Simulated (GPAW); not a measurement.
Entries from a set of simulations; values are calculated unless marked as measured. Some values are withheld and marked by numbers in brackets.

```xyz
8
Lattice="3.646 0.000 0.000 0.000 4.299 0.000 0.000 0.000 22.922" Properties=species:S:1:pos:R:3 subject="Angle-resolved view of bilayer GeS" method="DFT, PBEsol, PAW datasets of GPAW, plane waves, scalar-relativistic" program="GPAW 26.7.0" settings_of_one_run="cutoff 420 eV, 8×6×1 k-mesh, Fermi-Dirac occupations, smearing width 0.02 eV, gpaw pw, DOS method Gaussian, spectral half width 0.2 eV, supercell matrix ([1, 0, 0], [0, 1, 0], [0, 0, 1]), primitive lattice ([3.646, 0.0, 0.0], [0.0, 4.299, 0.0], [0.0, 0.0, 22.92154]) Å, weights of the smooth orbitals' Fourier coefficients, renormalised" cost="3 runs, 7.7 min in all on 4 MPI ranks of Intel Xeon Platinum 8488C (Sapphire Rapids), shared host (the runs of this entry)" notes="The affinity uses the Kohn–Sham gap, which is too small, so the true affinity is lower and the true ionisation potential usually higher." ionisation_potential="[1]" electron_affinity_kohn_sham="3.60 eV"
Ge    2.734    3.787   15.292
S     0.911    2.157   15.060
S     2.734    0.002   12.944
Ge    0.911    1.623   12.685
Ge    2.734    2.676   10.237
S     0.911    4.297    9.978
S     2.734    2.142    7.861
Ge    0.911    0.512    7.629
```

Q: Give the missing entries.

[1] ionisation potential (GeS): 4.94 eV. The valence top of bilayer GeS lies 4.94 eV below the vacuum and the lowest empty level 3.60 eV.

[Logs are printed without paths, hosts, clocks, repeated set-up lines and the standing remarks that a program may print on its own settings, such as how far it seeks lower states.]

[Hosts, paths, dates, database ids (printed as entryN), source tags and the programs' standing remarks are cut or masked in the printed files.]

[Maps of the electrostatic potential energy from the unnamed code leave out the sawtooth potential of an applied field or a dipole correction, so their vacuum need not be flat; work functions include it.]
